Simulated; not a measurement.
**Collinear magnetic orders of GdFe2Si2**

Does GdFe2Si2 prefer parallel or opposed moments?

Main program and level: unnamed code; PBE with U = 6 eV on Gd f; plane-wave spin-polarised DFT, collinear, PAW, self-consistent single point; PAW set soft_1.

### 1. The structure

Symmetry: I4/mmm, No. 139, tetragonal system. Conventional cell: a = 3.901 Å, b = 3.901 Å, c = 9.899 Å, α = 90.00°, β = 90.00°, γ = 90.00°. Nearest to Gd lie 10 Si at 3.04 to 3.66 Å and 8 Fe at 3.15 Å. Fe has 4 Si at 2.28 Å and 4 Fe at 2.76 Å and 4 Gd at 3.15 Å nearest. Nearest to Si lie 4 Fe at 2.28 Å and 5 Si at 2.58 to 3.64 Å and 5 Gd at 3.04 to 3.66 Å. Farther neighbours are not listed.

### 2. Run 1 (ferro +++)

The first start has every moment pointing the same way.

File input.yaml:

```yaml
crystal:
  lattice:
    - [-1.9504315597, 1.9504315597, 4.949544915]
    - [1.9504315597, -1.9504315597, 4.949544915]
    - [1.9504315597, 1.9504315597, -4.949544915]
  atoms:
    - { symbol: Gd, position: [0.0, 0.0, 0.0], spin: 7.0 }
    - { symbol: Fe, position: [0.25, 0.75, 0.5], spin: 2.8 }
    - { symbol: Fe, position: [0.75, 0.25, 0.5], spin: 2.8 }
    - { symbol: Si, position: [0.36974007, 0.36974007, 0.0] }
    - { symbol: Si, position: [0.63025993, 0.63025993, 0.0] }
magnetization:
  spin_polarized: true
kpoints:
  mp_grid: { grid: [12, 12, 12] }
hamiltonian:
  xc: pbe
  hubbard:
    sites: [{ species: Gd, l: f, u_eff: 6.0 }]
    projectors: ortho-atomic
  pseudopotentials: { kind: paw, paw: { folder: soft_1 } }
scf:
  occupations: { method: fermi_dirac, width: 0.05 }
  lower_state_search: "off"
checkpoint:
  write: ground.run
  compress: false
  write_wavefunctions: false
  write_every: 100000
output:
  write_density: true
  write_potential: true
  elf: true
  volumetric_format: npy
```

On the command line:

```bash
$ dft run input.yaml --threads 4 --pin off --max-ram 8192MiB --backend cpu --events-out ev --progress --plain --runs-dir out
```

Numbers of over 12 decimals in the logs are rounded to 6 here.

The log of the run:

```text
Engine: dft, aarch64-unknown-linux-gnu
Pseudopotentials: kind: paw
Pseudopotential: Gd, paw, valence charge 18, recommended cutoff 420 eV (normal), soft_1/Gd.paw
Pseudopotential: Fe, paw, valence charge 16, recommended cutoff 420 eV (normal), soft_1/Fe.paw
Pseudopotential: Si, paw, valence charge 4, recommended cutoff 420 eV (normal), soft_1/Si.paw
Functional definition: PBE
  parameter kappa = 0.804
  parameter beta = 0.066725
  exchange = pbe_x(kappa = kappa, mu = beta*pi^2/3)
  correlation = pbe_c(beta = beta)
Crystal: 5 atoms, lattice volume = 75.316 Å³
Basis set: ecut = 420 eV, 1517 PW (Γ)
Bands: 43, of which v1, the nominal top of the filled ones, is band 29 counted from 1 (28 counted from 0)
Symmetry: 16 space group operations
Space group: I4/mmm (ITA 139), of the structure as read, at distance tolerance 4.2e-5 Å
Magnetic group: BNS 139.531 (UNI 1191), of the structure as read, at distance tolerance 4.2e-5 Å
k-points: 163 of 1728
Non-local potential: Gd, projectors of the file, l = 0: 3, l = 1: 2, l = 2: 2, l = 3: 3
Non-local potential: Fe, projectors of the file, l = 0: 3, l = 1: 2, l = 2: 3, l = 3: 1
Non-local potential: Si, projectors of the file, l = 0: 2, l = 1: 2, l = 2: 1
PAW form: soft (Blöchl's): semilocal exchange-correlation on the pseudo side does not see the compensation charge
PAW one-centre angular grid: Gd, 590 points (default); XC on 64 Gauss nodes
PAW one-centre angular grid: Fe, 590 points (default); XC on 64 Gauss nodes
PAW one-centre angular grid: Si, 110 points (default); XC on 64 Gauss nodes
Initial density: superposition of atomic densities (chi_scale 0.1, normalization cell, long waves kept (reshape's long-wave potential 0.00 eV rms))
Starting moments: Σ|m| = 12.6 μB on 3 of 5 sites
Initial wavefunctions: pseudopotential atomic-orbital guess
Functional: x = pbe(κ = 0.804, μ = 0.219515), c = pbe(β = 0.066725)
SCF iter   1: F=—  HF=-19565.430212 eV  |F-HF|=—  |Δ(HF+E_count)|=         —  Δρ=1.94e-1 (↑1.75e-1 ↓1.94e-1)  dr2=6.51e0  dr2_m=2.16e1  M=11.346 μB ∫|m|=11.721 μB  β_m=0.30  ethr=3.10e-3  ⟨swp⟩=6.9  Hψ=56689  notcnv=0  defer=4
preconditioner: auto → Kerker (q_TF=auto, 2.612 Å⁻¹)  [metal: Δε(μ)=0.002 eV  Ē_g=10.089 eV  σ=0.050 eV  W_gap=0.01  n_scr=32 (ndim 8)  ℏωp=27.1 eV  f_vac=0.000  D(μ)=5.51/eV (n_scr^D=60)]
spin=Collinear: Kerker preconditioning applied to the charge; magnetization (m = ρ↑ − ρ↓) channel mixes plain (no charge-response kernel on spin).
SCF iter   2: F=—  HF=-19566.302653 eV  |F-HF|=—  |Δ(HF+E_count)|=   8.72e-1  Δρ=1.49e-1 (↑1.18e-1 ↓1.49e-1)  dr2=2.14e0  dr2_m=1.22e1  M=10.631 μB ∫|m|=11.065 μB  β_m=0.30  ethr=3.10e-3  ⟨swp⟩=3.0  Hψ=29476  notcnv=0  defer=1190
SCF iter   3: F=—  HF=-19567.098915 eV  |F-HF|=—  |Δ(HF+E_count)|=   7.96e-1  Δρ=1.03e-1 (↑9.33e-2 ↓1.03e-1)  dr2=6.28e-1  dr2_m=6.51e0  M=10.418 μB ∫|m|=10.902 μB  β_m=0.30  ethr=3.10e-3  ⟨swp⟩=2.8  Hψ=20794  notcnv=0  defer=1202
SCF iter   4: F=—  HF=-19567.475507 eV  |F-HF|=—  |Δ(HF+E_count)|=   3.77e-1  Δρ=7.84e-2 (↑7.28e-2 ↓7.84e-2)  dr2=2.34e-1  dr2_m=3.93e0  M=10.082 μB ∫|m|=10.606 μB  β_m=0.30  ethr=1.08e-3  ⟨swp⟩=3.0  Hψ=25082  notcnv=0  defer=1217
SCF iter   5: F=—  HF=-19567.756094 eV  |F-HF|=—  |Δ(HF+E_count)|=   2.81e-1  Δρ=5.91e-2 (↑5.83e-2 ↓5.91e-2)  dr2=5.55e-2  dr2_m=2.36e0  M=9.806 μB ∫|m|=10.353 μB  β_m=0.30  ethr=4.03e-4  ⟨swp⟩=3.0  Hψ=21877  notcnv=0  defer=1212
SCF iter   6: F=—  HF=-19567.934342 eV  |F-HF|=—  |Δ(HF+E_count)|=   1.78e-1  Δρ=4.58e-2 (↑4.58e-2 ↓4.41e-2)  dr2=3.37e-3  dr2_m=1.39e0  M=9.597 μB ∫|m|=10.147 μB  β_m=0.30  ethr=9.56e-5  ⟨swp⟩=2.7  Hψ=26522  notcnv=0  defer=1217
SCF iter   7: F=—  HF=-19568.050577 eV  |F-HF|=—  |Δ(HF+E_count)|=   1.16e-1  Δρ=3.78e-2 (↑3.78e-2 ↓3.46e-2)  dr2=9.22e-3  dr2_m=9.02e-1  M=9.404 μB ∫|m|=9.946 μB  β_m=0.30  ethr=5.81e-6  ⟨swp⟩=2.0  Hψ=24276  notcnv=0  defer=1217
SCF iter   8: F=—  HF=-19568.128370 eV  |F-HF|=—  |Δ(HF+E_count)|=   7.78e-2  Δρ=3.09e-2 (↑3.09e-2 ↓2.79e-2)  dr2=9.41e-3  dr2_m=5.95e-1  M=9.254 μB ∫|m|=9.781 μB  β_m=0.30  ethr=5.81e-6  ⟨swp⟩=2.2  Hψ=24375  notcnv=0  defer=1216
SCF iter   9: F=—  HF=-19568.181105 eV  |F-HF|=—  |Δ(HF+E_count)|=   5.27e-2  Δρ=2.59e-2 (↑2.44e-2 ↓2.59e-2)  dr2=1.17e-2  dr2_m=4.35e-1  M=9.097 μB ∫|m|=9.607 μB  β_m=0.30  ethr=5.81e-6  ⟨swp⟩=2.5  Hψ=22405  notcnv=0  defer=1216
SCF iter  10: F=—  HF=-19568.223316 eV  |F-HF|=—  |Δ(HF+E_count)|=   4.22e-2  Δρ=2.32e-2 (↑2.07e-2 ↓2.32e-2)  dr2=4.12e-2  dr2_m=3.27e-1  M=8.967 μB ∫|m|=9.456 μB  β_m=0.30  ethr=5.81e-6  ⟨swp⟩=2.0  Hψ=19565  notcnv=0  defer=1216
[...]
spin-set hold released at iteration 10 (site moments contracting): the magnetisation degrees of freedom join the quasi-Newton model from the next iteration; the mixer history was flushed
[...]
SCF iter  13: F=—  HF=-19568.287890 eV  |F-HF|=—  |Δ(HF+E_count)|=   1.80e-1  Δρ=1.27e-2 (↑1.27e-2 ↓1.04e-2)  dr2=7.55e-3  dr2_m=9.03e-2  M=8.735 μB ∫|m|=9.133 μB  β_m=0.47  ethr=5.81e-6  ⟨swp⟩=3.4  Hψ=36105  notcnv=0  defer=1101
SCF iter  14: F=—  HF=-19568.321678 eV  |F-HF|=—  |Δ(HF+E_count)|=   3.38e-2  Δρ=3.04e-3 (↑1.91e-3 ↓3.04e-3)  dr2=1.45e-3  dr2_m=3.98e-3  M=8.378 μB ∫|m|=8.634 μB  β_m=0.59  ethr=5.81e-6  ⟨swp⟩=3.2  Hψ=30432  notcnv=0  defer=1108
SCF iter  15: F=—  HF=-19568.324509 eV  |F-HF|=—  |Δ(HF+E_count)|=   2.83e-3  Δρ=1.00e-3 (↑8.27e-4 ↓1.00e-3)  dr2=3.30e-4  dr2_m=4.59e-4  M=8.297 μB ∫|m|=8.515 μB  β_m=0.80  ethr=2.50e-6  ⟨swp⟩=2.0  Hψ=21042  notcnv=0  defer=1100
SCF iter  16: F=—  HF=-19568.325395 eV  |F-HF|=—  |Δ(HF+E_count)|=   8.86e-4  Δρ=5.21e-4 (↑2.06e-4 ↓5.21e-4)  dr2=7.31e-5  dr2_m=7.32e-5  M=8.248 μB ∫|m|=8.451 μB  β_m=0.86  ethr=5.70e-7  ⟨swp⟩=2.1  Hψ=22774  notcnv=0  defer=1100
SCF iter  17: F=—  HF=-19568.325516 eV  |F-HF|=—  |Δ(HF+E_count)|=   1.21e-4  Δρ=2.44e-4 (↑1.38e-4 ↓2.44e-4)  dr2=8.42e-5  dr2_m=7.15e-6  M=8.224 μB ∫|m|=8.423 μB  β_m=0.84  ethr=1.26e-7  ⟨swp⟩=2.1  Hψ=24813  notcnv=0  defer=1100
SCF iter  18: F=—  HF=-19568.325513 eV  |F-HF|=—  |Δ(HF+E_count)|=   2.55e-6  Δρ=3.79e-5 (↑3.32e-5 ↓3.79e-5)  dr2=2.24e-6  dr2_m=5.34e-7  M=8.218 μB ∫|m|=8.416 μB  β_m=0.85  ethr=1.26e-7  ⟨swp⟩=2.0  Hψ=17966  notcnv=0  defer=1100
SCF iter  19: F=—  HF=-19568.325514 eV  |F-HF|=—  |Δ(HF+E_count)|=   5.97e-7  Δρ=5.53e-5 (↑4.36e-5 ↓5.53e-5)  dr2=8.14e-6  dr2_m=9.08e-8  M=8.218 μB ∫|m|=8.415 μB  β_m=0.85  ethr=3.86e-9  ⟨swp⟩=2.0  Hψ=21231  notcnv=0  defer=1100
SCF iter  20: F=—  HF=-19568.325513 eV  |F-HF|=—  |Δ(HF+E_count)|=   4.82e-7  Δρ=1.87e-5 (↑1.00e-5 ↓1.87e-5)  dr2=6.45e-7  dr2_m=4.34e-8  M=8.216 μB ∫|m|=8.414 μB  β_m=0.93  ethr=3.86e-9  ⟨swp⟩=2.0  Hψ=17402  notcnv=0  defer=1100
SCF iter  21: F=—  HF=-19568.325514 eV  |F-HF|=—  |Δ(HF+E_count)|=   5.87e-9  Δρ=9.20e-6 (↑4.90e-6 ↓9.20e-6)  dr2=1.52e-7  dr2_m=4.25e-9  M=8.216 μB ∫|m|=8.414 μB  β_m=0.96  ethr=1.11e-9  ⟨swp⟩=2.0  Hψ=16500  notcnv=0  defer=1100
SCF iter  22: F=-19568.325513 eV  HF=-19568.325513 eV  |F-HF|=1.62e-9  |Δ(HF+E_count)|=   9.80e-9  Δρ=9.64e-7 (↑9.28e-7 ↓9.64e-7)  dr2=2.32e-9  dr2_m=1.68e-10  M=8.216 μB ∫|m|=8.414 μB  ethr=1.72e-10  ⟨swp⟩=9.4  Hψ=44146  notcnv=0
SCF 1 converged in 22 iterations: F = -19568.325513 eV  dr2 = 2.32e-9
  greatest PAW one-centre occupation: 1.000 electrons in one spin orbital (limit 2), on the Fe atom at site 2 (counted from 0), in its partial waves of l = 0
SCF converged after 22 iterations
Magnetization: 8.2163 μB (33.1082 up, 24.8918 down)
Absolute magnetization: 8.4137 μB (∫|ρ↑−ρ↓|, with the PAW one-centre terms)
Spin contamination: 0.0235 ħ² per cell (⟨S²⟩ above its minimum at these occupations)
Per-site moments (μB) at R_I (Å): [(7.072743, 1.255997), (0.514004, 0.941473), (0.514004, 0.941473), (-0.031242, 0.941473), (-0.031242, 0.941473)]
Free energy (F): -19568.325513 eV
Harris-Foulkes:  -19568.325513 eV  (|F-HF|=1.62e-9)
Internal energy: -19568.284746 eV  (E = F + TS)
E sigma→0 (E₀):  -19568.305130 eV
Entropy (-TS):   -0.040768 eV (-8.154 meV/atom)
Fermi energy:    14.594742 eV
--- Per-component energies (eV) ---
  E_band       = -474.820299
  E_kinetic    = 1115.521512
  E_local      = -7788.299197  (includes V_loc(G=0)·N_el)
  E_nonlocal   = 1066.583845
  E_hartree    = 3315.784258
  E_xc         = -557.454427
  E_vxc        = -606.204467  (∫ρ·V_xc dr)
  E_hubbard    = 0.123918  (on-site DFT+U / exact-exchange correction)
  E_vhub       = -20.833611  (the Hubbard potential's part of the band-sum identity)
  E_paw        = -10291.935353  (= ΣΔE_a)
  E_vpaw       = -873.157849  (= ΣTr[D̂ρ^β])
  E_aug_tail   = -0.001908  (compensation charges beyond the density's cutoff)
  E_ewald      = -6428.607393
  E_smearing   = -0.040768  (= −TS)
  E_closure    = -0.000000  (closes the sum)
  Σ components = -19568.325513   (vs F -19568.325513, Δ=0.00e0)
--- Band table (eV; the first three rows and the last of 326) ---
  k-point 0 ↑: bands = [... 25 lower, 12.2478, 12.8991, 12.8991, 13.7411, 13.8565, 13.8847, 14.1093, 14.1093, ... 10 higher]
  k-point 1 ↑: bands = [... 25 lower, 12.2332, 12.5305, 13.0896, 13.7455, 13.7808, 13.9020, 14.0569, 14.1585, ... 10 higher]
  k-point 2 ↑: bands = [... 25 lower, 12.2357, 12.3764, 13.3415, 13.6820, 13.8379, 13.8509, 13.9495, 14.0386, ... 10 higher]
  k-point 162 ↓: bands = [... 25 lower, 15.2295, 15.6076, 16.3707, 18.0097, 18.0198, 18.0880, 18.0880, 18.2318, ... 10 higher]
Occupation matrices written to <dir>
```

Run time: 32 s. Hardware: 4 threads of Arm Neoverse V2, shared host; peak memory 1.1 GiB.

The column dr2 measures how far the density is from self-consistency, as an energy; F and HF (Harris–Foulkes) agree once it is small.

Site moment by atom:

| atom | site moment (μB) |
| --- | --- |
| Gd1 | 7.07 |
| Fe2 | 0.51 |
| Fe3 | 0.51 |
| Si4 | -0.03 |
| Si5 | -0.03 |

The run ends ferromagnetic, with moments up to 7.07 μB.

Spin density in the ac plane of the conventional cell at fractional y = 0.000, with atoms of Gd and Fe and Si within 0.2 Å of it.

Ten even steps from '0' (0 e/Å³) to '9' (13 e/Å³), each cell a mean:
```
74100000000025
10000000000000
00000000000000
00000000000000
00000000000000
00000000000000
00000000000000
00000000000000
00000000000000
00000000000000
00000000000000
00000000000000
00000000000000
00000000000000
00000000000000
00000000000000
00000000000000
00000000000000
00000000000000
00000000000000
00000000000000
00000000000000
21000000000002
95100000000027
```
Columns run along a (3.9 Å), rows up along c (9.9 Å), edges of the conventional cell, whose origin can differ from the input's. Atoms in or near the plane, at fractional coordinates: Gd at (0.00, 0.00), Fe at (0.50, 0.25), Fe at (0.50, 0.75), Si at (0.00, 0.37), Si at (0.00, 0.63).

Valence density in the ac plane of the conventional cell at fractional y = 0.000, with atoms of Gd and Fe and Si within 0.2 Å of it. It is the smooth field of the valence electrons, not physical close to the nuclei.

Ten steps, logarithmic in the rise over the least value, from '_' (0 e/Å³) to '@' (26 e/Å³), each cell a mean:
```
%%##++--..__________..==**##
++==--..____________..::==++
......__________________....
__________....::....________
______..::==**##**--..______
____....--##@@@@%%**::..____
........--**%%@@%%++::......
......::::--==++==::::::....
____......................__
__........__________......__
........______________......
......__________________....
......________________......
........____________........
____........______........__
__..........::::..........__
......::::==**##**--::......
........--##@@@@%%**::......
______..--**%%@@%%++::..____
________..--==++==::..______
____________......__________
--::..________________..::--
****==::____________..--++**
%%##**--..__________::==**%%
```
Columns run along a (3.9 Å), rows up along c (9.9 Å), edges of the conventional cell, whose origin can differ from the input's. Atoms in or near the plane, at fractional coordinates: Gd at (0.00, 0.00), Fe at (0.50, 0.25), Fe at (0.50, 0.75), Si at (0.00, 0.37), Si at (0.00, 0.63).

ELF in the ac plane of the conventional cell at fractional y = 0.000, with atoms of Gd and Fe and Si within 0.2 Å of it. It is the smooth field of the valence electrons, not physical close to the nuclei.

Ten even steps from '_' (0.09) to '@' (0.82), each cell a mean:
```
==##@@**..____..____--%%@@**
%%%%**--__..::--::__..==##%%
--::..__..::::--::::____..::
______..................____
::::::....::==++--......::::
====--..::++%%@@##--..::--==
++****--::==##%%**--::==**++
--==##**--::::--::::++##**==
==--**%%**==::::::++####==--
====**%%##++==--==**%%##++--
########++==::::--==**######
@@@@##++--::......::==**%%@@
@@%%##**==::....::--++##%%@@
++**####**==----==++####**++
==--++%%##++----==**%%##==--
--==**%%++--....::--####++--
==++**++----==++--::--****==
++++++::::++%%@@##--::--++++
----::....==##%%**--....----
............::--::..........
______........::......______
++==::____::----::..__..--++
%%%%%%==____..::..__::**%%%%
::**@@##..__________==%%%%==
```
Columns run along a (3.9 Å), rows up along c (9.9 Å), edges of the conventional cell, whose origin can differ from the input's. Atoms in or near the plane, at fractional coordinates: Gd at (0.00, 0.00), Fe at (0.50, 0.25), Fe at (0.50, 0.75), Si at (0.00, 0.37), Si at (0.00, 0.63).

(Continued in part 2 of 2.)

[Logs and program files are shortened in this print: banners, set-up blocks, solver, clock and traceback lines can be left out without a mark of their own.]

[Logs are printed without paths, hosts, clocks, repeated set-up lines and the standing remarks that a program may print on its own settings, such as how far it seeks lower states.]

[Hosts, paths, dates, database ids (printed as entryN), source tags and the programs' standing remarks are cut or masked in the printed files.]

[Where a cell is said to come from a database of computed structures, the database is the Materials Project.]
